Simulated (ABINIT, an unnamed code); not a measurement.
# A GW run on CsAsF6 (R-3) in ABINIT, with inputs changed

A base run on CsAsF6 (R-3), then changed inputs.

Method: PBEsol and many-body steps on it, plane waves, in ABINIT 10.8.3.

### Step 1. The structure

The structure is trigonal, space group R-3 (No. 148). Conventional cell: a = 7.712 Å, b = 7.712 Å, c = 7.866 Å, α = 90.00°, β = 90.00°, γ = 120.00°. Cs has 12 F at 3.10 to 3.24 Å nearest. Nearest to As lie 6 F at 1.75 Å. F has 1 As at 1.75 Å and 2 Cs at 3.10 to 3.24 Å nearest. Farther neighbours and most contacts between anions are not listed.

Coordinates:

```cif
data_structure
_symmetry_space_group_name_H-M 'R-3:H'
_symmetry_Int_Tables_number 148
_cell_length_a 7.7117
_cell_length_b 7.7117
_cell_length_c 7.8661
_cell_angle_alpha 90.000
_cell_angle_beta 90.000
_cell_angle_gamma 120.000
_cell_volume 405.13
loop_
_atom_site_label
_atom_site_type_symbol
_atom_site_symmetry_multiplicity
_atom_site_Wyckoff_symbol
_atom_site_fract_x
_atom_site_fract_y
_atom_site_fract_z
_atom_site_occupancy
Cs1 Cs 3 b 0.00000 0.00000 0.50000 1
As1 As 3 a 0.00000 0.00000 0.00000 1
F1 F 18 f 0.72712 0.54013 0.46247 1
```

The cell and positions are those that the Materials Project relaxed with its own functionals (PBE, PBE+U or r2SCAN), kept fixed. Spin-orbit coupling is left out unless a step names it.

### Step 2. Screening, 2×2×2 mesh, 201 bands, screening to 141.5 eV

This step: ABINIT 10.8.3; RPA screening on PBEsol, plane waves, norm-conserving pseudopotentials.

The RPA dielectric matrix is built and inverted for each q.

Contents of run.abi:

```
acell 3*1.0 Angstrom
rprim 
  3.855859826403 2.226181708716 2.622049894613
  -3.855859826403 2.226181708716 2.622049894613
  -0.000000000000 -4.452363417478 2.622049894574
ntypat 3
znucl 55 33 9
natom 8
typat 1 2 3 3 3 3 3 3
xred 
  0.500000000000 0.500000000000 0.500000000000
  -0.000000000000 -0.000000000000 -0.000000000000
  0.189597360000 0.275478300000 0.922344570000
  0.275478300000 0.922344570000 0.189597360000
  0.077655430000 0.810402640000 0.724521700000
  0.724521700000 0.077655430000 0.810402640000
  0.810402640000 0.724521700000 0.077655430000
  0.922344570000 0.189597360000 0.275478300000
pp_dirpath "pseudos"
pseudos "Cs.upf, As.upf, F.upf"
ecut 44
ngkpt 2 2 2
nshiftk 1
shiftk 0 0 0
kptopt 1
chksymbreak 0
istwfk *1
occopt 1
irdwfk 1
optdriver 3
nband 201
ecuteps 5.2
inclvkb 2
awtr 1
symchi 1
indata_prefix "in"
outdata_prefix "out"
tmpdata_prefix "tmp"
```

Run with:

```sh
> OMP_NUM_THREADS=1 mpirun -n 8 abinit run.abi > log
```

Log:

```text
.Version 10.8.3 of ABINIT. v10.8.2 released Aug 2026.

 Symmetries : space group R-3 (#148); Bravais hR (rhombohedral)
[... echo of the input left out ...]
== DATASET  1 ==================================================================
-   mpi_nproc: 8, omp_nthreads: 1 (-1 if OMP is not activated)

--- !DatasetInfo
iteration_state: {dtset: 1, }
dimensions: {natom: 8, nkpt: 4, mband: 201, nsppol: 1, nspinor: 1, nspden: 1, mpw: 12752, }
cutoff_energies: {ecut:  44.0, pawecutdg:  -1.0, }
electrons: {nelect:   7.40000000E+01, charge:   0.00000000E+00, occopt:   1.00000000E+00, tsmear:   1.00000000E-02, }

 SCREENING: Calculation of the susceptibility and dielectric matrices

 Based on a program developped by R.W. Godby, V. Olevano, G. Onida, and L. Reining.
 Incorporated in ABINIT by V. Olevano, G.-M. Rignanese, and M. Torrent.
.Using double precision arithmetic ; gwpc =  8

[... cell and pseudopotentials left out ...]
--------------------------------------------------------------------------------

 ==== K-mesh for the wavefunctions ====
 Number of points in the irreducible wedge :     4
[... list of points left out ...]
 Together with  6 symmetry operations and time-reversal symmetry
 yields     8 points in the full Brillouin Zone.

 ==== Q-mesh for the screening function ====
 Number of points in the irreducible wedge :     4
[... list of points left out ...]
 Together with  6 symmetry operations and time-reversal symmetry
 yields     8 points in the full Brillouin Zone.

 setmesh: FFT mesh size selected  =    40x   40x   40
          total number of points  =        64000

 vcoul_init : cutoff-mode = AUXILIARY_FUNCTION
 q-points for optical limit:   1
     1)      0.000010    0.000020    0.000030

- screening: taking advantage of time-reversal symmetry
- Maximum band index for partially occupied states nbvw = 37
- Remaining bands to be divided among processors   nbcw = 164
- Number of bands treated by each node ~20

 Number of electrons calculated from density =   74.0000; Expected =   74.0000
 average of density, n =  0.081201
 r_s =    1.4326
 omega_plasma =   27.4876 [eV]

 calculating chi0 at frequencies [eV] :
  1    0.000000E+00    0.000000E+00
  2    0.000000E+00    2.748756E+01

--------------------------------------------------------------------------------
  q-point number  1        q = ( 0.000000, 0.000000, 0.000000) [r.l.u.]
--------------------------------------------------------------------------------
[... chi0 elements left out ...]
 For q-point:  0.000010 0.000020 0.000030
  dielectric constant =   2.0199
  dielectric constant without local fields =   2.2944

  Average fulfillment of the sum rule on Im[epsilon] for q-point    1 :     46.47  [%]
[... wings left out ...]
  q-point number  2        q = ( 0.500000, 0.000000, 0.000000) [r.l.u.]
--------------------------------------------------------------------------------
[... chi0 elements left out ...]
  Average fulfillment of the sum rule on Im[epsilon] for q-point    2 :     50.87  [%]

 [... 2 further q-points ...]
```

It took 73 s on 8 MPI ranks of Arm Neoverse V2, shared host; peak memory 4.3 GiB; 9.7 min of CPU time.

This step gave:

| Item | Value |
| --- | --- |
| ε∞ with local fields, on this mesh, along the program's q direction | 2.020 |
| the same without local fields | 2.294 |
| plasma frequency | 27.49 eV |
| plane waves in the screening matrix | 497 |

Local fields lower ε∞ by 12 %. On a Γ-centred mesh this coarse the value itself is usually too large, while a short band sum pulls it down.

### Step 3. Base

The self-energy is evaluated for the states that the input lists, and the levels follow from it, in one-shot runs by the linearised quasiparticle equation.

This step: G0W0 on PBEsol, plane waves, norm-conserving pseudopotentials.

Edit run.abi of step 2 so:

```diff
@@ -29,8 +29,15 @@
 irdwfk 1
-optdriver 3
+optdriver 4
 nband 201
+gwcalctyp 0
+ecutsigx 44
+symsigma 1
+nkptgw 1
+kptgw 
+  0.0000000000 0.0000000000 0.0000000000
+bdgw 
+  35 39
 ecuteps 5.2
-inclvkb 2
-awtr 1
-symchi 1
+irdscr 1
+ppmodel 1
 indata_prefix "in"
```

Log:

```text
.Version 10.8.3 of ABINIT. v10.8.2 released Aug 2026.

 Symmetries : space group R-3 (#148); Bravais hR (rhombohedral)
[... echo of the input left out ...]
== DATASET  1 ==================================================================
-   mpi_nproc: 8, omp_nthreads: 1 (-1 if OMP is not activated)

--- !DatasetInfo
iteration_state: {dtset: 1, }
dimensions: {natom: 8, nkpt: 4, mband: 201, nsppol: 1, nspinor: 1, nspden: 1, mpw: 12752, }
cutoff_energies: {ecut:  44.0, pawecutdg:  -1.0, }
electrons: {nelect:   7.40000000E+01, charge:   0.00000000E+00, occopt:   1.00000000E+00, tsmear:   1.00000000E-02, }

 SIGMA: Calculation of the GW corrections

 Based on a program developped by R.W. Godby, V. Olevano, G. Onida, and L. Reining.
 Incorporated in ABINIT by V. Olevano, G.-M. Rignanese, and M. Torrent.
.Using double precision arithmetic ; gwpc =  8

[... cell and pseudopotentials left out ...]
--------------------------------------------------------------------------------

 ==== K-mesh for the wavefunctions ====
 Number of points in the irreducible wedge :     4
[... list of points left out ...]
 Together with  6 symmetry operations and time-reversal symmetry
 yields     8 points in the full Brillouin Zone.

 ==== Q-mesh for screening function ====
 Number of points in the irreducible wedge :     4
[... list of points left out ...]
 Together with  6 symmetry operations and time-reversal symmetry
 yields     8 points in the full Brillouin Zone.

 vcoul_init : cutoff-mode = AUXILIARY_FUNCTION
 q-points for optical limit:   1
     1)      0.000010    0.000020    0.000030
 setmesh: FFT mesh size selected  =    60x   60x   60
          total number of points  =       216000

 Number of electrons calculated from density =   74.0000; Expected =   74.0000
 average of density, n =  0.081201
 r_s =    1.4326
 omega_plasma =   27.4876 [eV]

 === KS Band Gaps ===
  >>>> For spin  1
   Minimum direct gap =   5.6780 [eV], located at k-point      :   0.0000  0.0000  0.0000
   Fundamental gap    =   5.6780 [eV], Top of valence bands at :   0.0000  0.0000  0.0000
                                       Bottom of conduction at :   0.0000  0.0000  0.0000
 SIGMA fundamental parameters:
 PLASMON POLE MODEL  1
 number of plane-waves for SigmaX                12717
 number of plane-waves for SigmaC and W            497
 number of plane-waves for wavefunctions         12717
 number of bands                                   201
 number of independent spin polarizations            1
 number of spinorial components                      1
 number of k-points in IBZ                           4
 number of q-points in IBZ                           4
 number of symmetry operations                       6
 number of k-points in BZ                            8
 number of q-points in BZ                            8
 number of frequencies for dSigma/dE                 9
 frequency step for dSigma/dE [eV]                0.25
 number of omega for Sigma on real axis              0
 max omega for Sigma on real axis  [eV]           0.00
 zcut for avoiding poles [eV]                     0.10

 EPSILON^-1 parameters (SCR file):
 dimension of the eps^-1 matrix on file            497
 dimension of the eps^-1 matrix used               497
 number of plane-waves for wavefunctions         12717
 number of bands                                   201
 number of q-points in IBZ                           4
 number of frequencies                               2
 number of real frequencies                          1
 number of imag frequencies                          1

 matrix elements of self-energy operator (all in [eV])

 Perturbative Calculation

--- !SelfEnergy_ee
iteration_state: {dtset: 1, }
kpoint     : [   0.000,    0.000,    0.000, ]
spin       : 1
KS_gap     :    5.678
QP_gap     :   10.351
Delta_QP_KS:    4.673
data: !SigmaeeData |
     Band     E0 <VxcDFT>   SigX SigC(E0)      Z dSigC/dE  Sig(E)    E-E0       E
       35  -1.889 -22.522 -30.392   5.242   0.814  -0.228 -24.661  -2.139  -4.028
       36  -1.889 -22.522 -30.392   5.242   0.814  -0.228 -24.661  -2.139  -4.028
       37  -1.636 -22.969 -30.875   5.312   0.814  -0.229 -25.080  -2.111  -3.746
       38   4.042 -18.327 -13.375  -1.988   0.864  -0.157 -15.765   2.562   6.604
       39   8.175 -11.625  -6.779  -2.628   0.885  -0.129  -9.661   1.964  10.139

== END DATASET(S) ==============================================================
================================================================================

 -outvars: echo values of variables after computation  --------
           etotal      0.0000000000E+00
            nband         201
             nkpt           4
          spgroup         148
 [... the other variables as echoed above ...]

 Calculation completed.
```

The job ended after 9.1 s (8 MPI ranks; peak memory 1.8 GiB).

Numbers from this step:

```yaml
g0w0_gap_on_the_points_computed: 10.35 eV
starting_gap_on_the_mesh: 5.678 eV
k_of_the_valence_top: 0, 0, 0
k_of_the_conduction_bottom: 0, 0, 0
z_at_the_valence_top: 0.814
z_at_the_conduction_bottom: 0.864
least_direct_g0w0_gap_on_the_computed_points: 10.35 eV
```

The gap on the mesh goes from 5.68 eV to 10.35 eV, a correction of +4.67 eV.

### Step 4. Exchange cutoff

Edit run.abi of step 3 so:

```diff
@@ -32,3 +32,3 @@
 gwcalctyp 0
-ecutsigx 44
+ecutsigx 88
 symsigma 1
```

Log:

```text
.Version 10.8.3 of ABINIT. v10.8.2 released Aug 2026.

 Symmetries : space group R-3 (#148); Bravais hR (rhombohedral)
[... echo of the input left out ...]
== DATASET  1 ==================================================================
-   mpi_nproc: 8, omp_nthreads: 1 (-1 if OMP is not activated)

--- !DatasetInfo
iteration_state: {dtset: 1, }
dimensions: {natom: 8, nkpt: 4, mband: 201, nsppol: 1, nspinor: 1, nspden: 1, mpw: 12752, }
cutoff_energies: {ecut:  44.0, pawecutdg:  -1.0, }
electrons: {nelect:   7.40000000E+01, charge:   0.00000000E+00, occopt:   1.00000000E+00, tsmear:   1.00000000E-02, }

 SIGMA: Calculation of the GW corrections

 Based on a program developped by R.W. Godby, V. Olevano, G. Onida, and L. Reining.
 Incorporated in ABINIT by V. Olevano, G.-M. Rignanese, and M. Torrent.
.Using double precision arithmetic ; gwpc =  8

[... cell and pseudopotentials left out ...]
--------------------------------------------------------------------------------

 ==== K-mesh for the wavefunctions ====
 Number of points in the irreducible wedge :     4
[... list of points left out ...]
 Together with  6 symmetry operations and time-reversal symmetry
 yields     8 points in the full Brillouin Zone.

 ==== Q-mesh for screening function ====
 Number of points in the irreducible wedge :     4
[... list of points left out ...]
 Together with  6 symmetry operations and time-reversal symmetry
 yields     8 points in the full Brillouin Zone.

 vcoul_init : cutoff-mode = AUXILIARY_FUNCTION
 q-points for optical limit:   1
     1)      0.000010    0.000020    0.000030
 setmesh: FFT mesh size selected  =    72x   72x   72
          total number of points  =       373248

 Number of electrons calculated from density =   74.0000; Expected =   74.0000
[...]
number of q-points in IBZ                           4
 number of symmetry operations                       6
 number of k-points in BZ                            8
 number of q-points in BZ                            8
 number of frequencies for dSigma/dE                 9
 frequency step for dSigma/dE [eV]                0.25
 number of omega for Sigma on real axis              0
 max omega for Sigma on real axis  [eV]           0.00
 zcut for avoiding poles [eV]                     0.10

 EPSILON^-1 parameters (SCR file):
 dimension of the eps^-1 matrix on file            497
 dimension of the eps^-1 matrix used               497
 number of plane-waves for wavefunctions         12717
 number of bands                                   201
 number of q-points in IBZ                           4
 number of frequencies                               2
 number of real frequencies                          1
 number of imag frequencies                          1

 matrix elements of self-energy operator (all in [eV])

 Perturbative Calculation

--- !SelfEnergy_ee
iteration_state: {dtset: 1, }
kpoint     : [   0.000,    0.000,    0.000, ]
spin       : 1
KS_gap     :    5.678
QP_gap     :   10.344
Delta_QP_KS:    4.666
data: !SigmaeeData |
     Band     E0 <VxcDFT>   SigX SigC(E0)      Z dSigC/dE  Sig(E)    E-E0       E
       35  -1.889 -22.522 -30.394   5.242   0.814  -0.228 -24.663  -2.141  -4.030
       36  -1.889 -22.522 -30.394   5.242   0.814  -0.228 -24.663  -2.141  -4.030
       37  -1.636 -22.969 -30.877   5.312   0.814  -0.229 -25.082  -2.113  -3.748
       38   4.042 -18.327 -13.384  -1.988   0.864  -0.157 -15.773   2.554   6.596
       39   8.175 -11.625  -6.783  -2.628   0.885  -0.129  -9.665   1.961  10.136

== END DATASET(S) ==============================================================
================================================================================

 -outvars: echo values of variables after computation  --------
           etotal      0.0000000000E+00
            nband         201
             nkpt           4
          spgroup         148
 [... the other variables as echoed above ...]

 Calculation completed.
```

Run time: 10 s. Hardware: 8 MPI ranks; peak memory 2.2 GiB; 82 s of CPU time.

This step gave:

```
G0W0 gap on the points computed              : 10.34 eV
starting gap on the mesh                     : 5.678 eV
k of the valence top                         : 0, 0, 0
k of the conduction bottom                   : 0, 0, 0
Z at the valence top                         : 0.814
Z at the conduction bottom                   : 0.864
least direct G0W0 gap on the computed points : 10.34 eV
```

### Step 5. Contour deformation on a plasmon-pole file

Edit run.abi of step 4 so:

```diff
@@ -31,4 +31,4 @@
 nband 201
-gwcalctyp 0
-ecutsigx 88
+gwcalctyp 2
+ecutsigx 44
 symsigma 1
@@ -41,3 +41,2 @@
 irdscr 1
-ppmodel 1
 indata_prefix "in"
```

Log:

```text
.Version 10.8.3 of ABINIT. v10.8.2 released Aug 2026.

 Symmetries : space group R-3 (#148); Bravais hR (rhombohedral)
================================================================================
 Values of the parameters that define the memory need of the present run
     intxc =       0    ionmov =       0      iscf =       7    lmnmax =       8
     lnmax =       8     mgfft =      60  mpssoang =       4    mqgrid =    3001
     natom =       8  nloc_mem =       1    nspden =       1   nspinor =       1
    nsppol =       1      nsym =       6    n1xccc =    2501    ntypat =       3
    occopt =       1   xclevel =       2
-    mband =         201        mffmem =           1         mkmem =           1
       mpw =       12752          nfft =      216000          nkpt =           4
================================================================================
  Rough estimation (10% accuracy) of disk space for files :
================================================================================

--------------------------------------------------------------------------------
------------- Echo of variables that govern the present computation ------------
--------------------------------------------------------------------------------
 -outvars: echo values of preprocessed input variables --------
            acell      1.8897261259E+00  1.8897261259E+00  1.8897261259E+00 Bohr

             bdgw          35      39
      chksymbreak           0
             ecut      4.40000000E+01 Hartree
          ecuteps      5.20000000E+00 Hartree
         ecutsigx      4.40000000E+01 Hartree
          ecutwfn      4.40000000E+01 Hartree
-          fftalg         312
        gwcalctyp           2
           irdscr           1
           irdwfk           1

[...]
setmesh: FFT mesh size selected  =    60x   60x   60
          total number of points  =       216000

 Number of electrons calculated from density =   74.0000; Expected =   74.0000
 average of density, n =  0.081201
 r_s =    1.4326
 omega_plasma =   27.4876 [eV]

 === KS Band Gaps ===
  >>>> For spin  1
   Minimum direct gap =   5.6780 [eV], located at k-point      :   0.0000  0.0000  0.0000
   Fundamental gap    =   5.6780 [eV], Top of valence bands at :   0.0000  0.0000  0.0000
                                       Bottom of conduction at :   0.0000  0.0000  0.0000
 SIGMA fundamental parameters:
 CONTOUR DEFORMATION
 number of plane-waves for SigmaX                12717
 number of plane-waves for SigmaC and W            497
 number of plane-waves for wavefunctions         12717
 number of bands                                   201
 number of independent spin polarizations            1
 number of spinorial components                      1
 number of k-points in IBZ                           4
 number of q-points in IBZ                           4
 number of symmetry operations                       6
 number of k-points in BZ                            8
 number of q-points in BZ                            8
 number of frequencies for dSigma/dE                 9
 frequency step for dSigma/dE [eV]                0.25
 number of omega for Sigma on real axis              0
 max omega for Sigma on real axis  [eV]           0.00
 zcut for avoiding poles [eV]                     0.10

 EPSILON^-1 parameters (SCR file):
 dimension of the eps^-1 matrix on file            497
 dimension of the eps^-1 matrix used               497
 number of plane-waves for wavefunctions         12717
 number of bands                                   201
 number of q-points in IBZ                           4
 number of frequencies                               2
 number of real frequencies                          1
 number of imag frequencies                          1

 matrix elements of self-energy operator (all in [eV])

 Perturbative Calculation

--- !ERROR
message: |
    Fatal error

--- !ERROR
message: |
    Fatal error

--- from the log ---
Fatal error
```

The job ended after 3.8 s (8 MPI ranks; peak memory 1.2 GiB).

The run stopped with an error after 3.8 s.

The fault put into this input: contour deformation on a plasmon-pole file.

### Step 6. Side by side

Times are wall times on 8 MPI ranks of Arm Neoverse V2, shared host, good to a factor of about two. A run's time includes the screening step that it read.

```
            run   mesh  bands  screening cutoff (eV)  DFT gap (eV)  gap on the mesh (eV)  direct (eV)  ε∞ used  time
           base  2×2×2    201                  141.5         5.678                10.350       10.350     2.02  82 s
exchange cutoff  2×2×2    201                  141.5         5.678                10.344       10.344     2.02  83 s
```

### Step 7. Outcome

| Item | Value |
| --- | --- |
| base | 10.350 eV |
| exchange cutoff | 10.344 eV |
| known limits | not at the basis limit; no spin-orbit coupling; coarse k mesh |

In words: Exchange cutoff: −0.006 eV against base (keys changed: ecutsigx). Bands and cutoff are finite, so the gap is not at the basis limit. The miss can reach some tenths of an eV and take either sign; the mesh is an error of its own. In the G0W0 runs levels were corrected at 1 k point alone, so a gap called «on the mesh» is the least over those, and an edge elsewhere would be missed. The 2×2×2 mesh is coarse for this cell, which bears on the long-range parts of exchange and screening. The many-body steps are scalar-relativistic: spin-orbit coupling is not in them.

[Paths, hosts, dates, memory and timing lines, banners, echoed tables and standing remarks are left out of the program output.]

[Logs are printed without paths, hosts, clocks, repeated set-up lines and the standing remarks that a program may print on its own settings, such as how far it seeks lower states.]

[Runs of the session that timed out or met a known fault of the program may be left out.]

[Hosts, paths, dates, database ids (printed as entryN), source tags and the programs' standing remarks are cut or masked in the printed files.]

[G0W0 gaps are taken among the corrected bands and points alone; a level outside them can change the order at an edge.]

[Where the unnamed code stands beside ABINIT at settings called matched, ABINIT's density can come from a denser mesh and the files from another edition; pairs whose starting gaps differed by over 0.03 eV were left out, so agreement reads better than it is.]
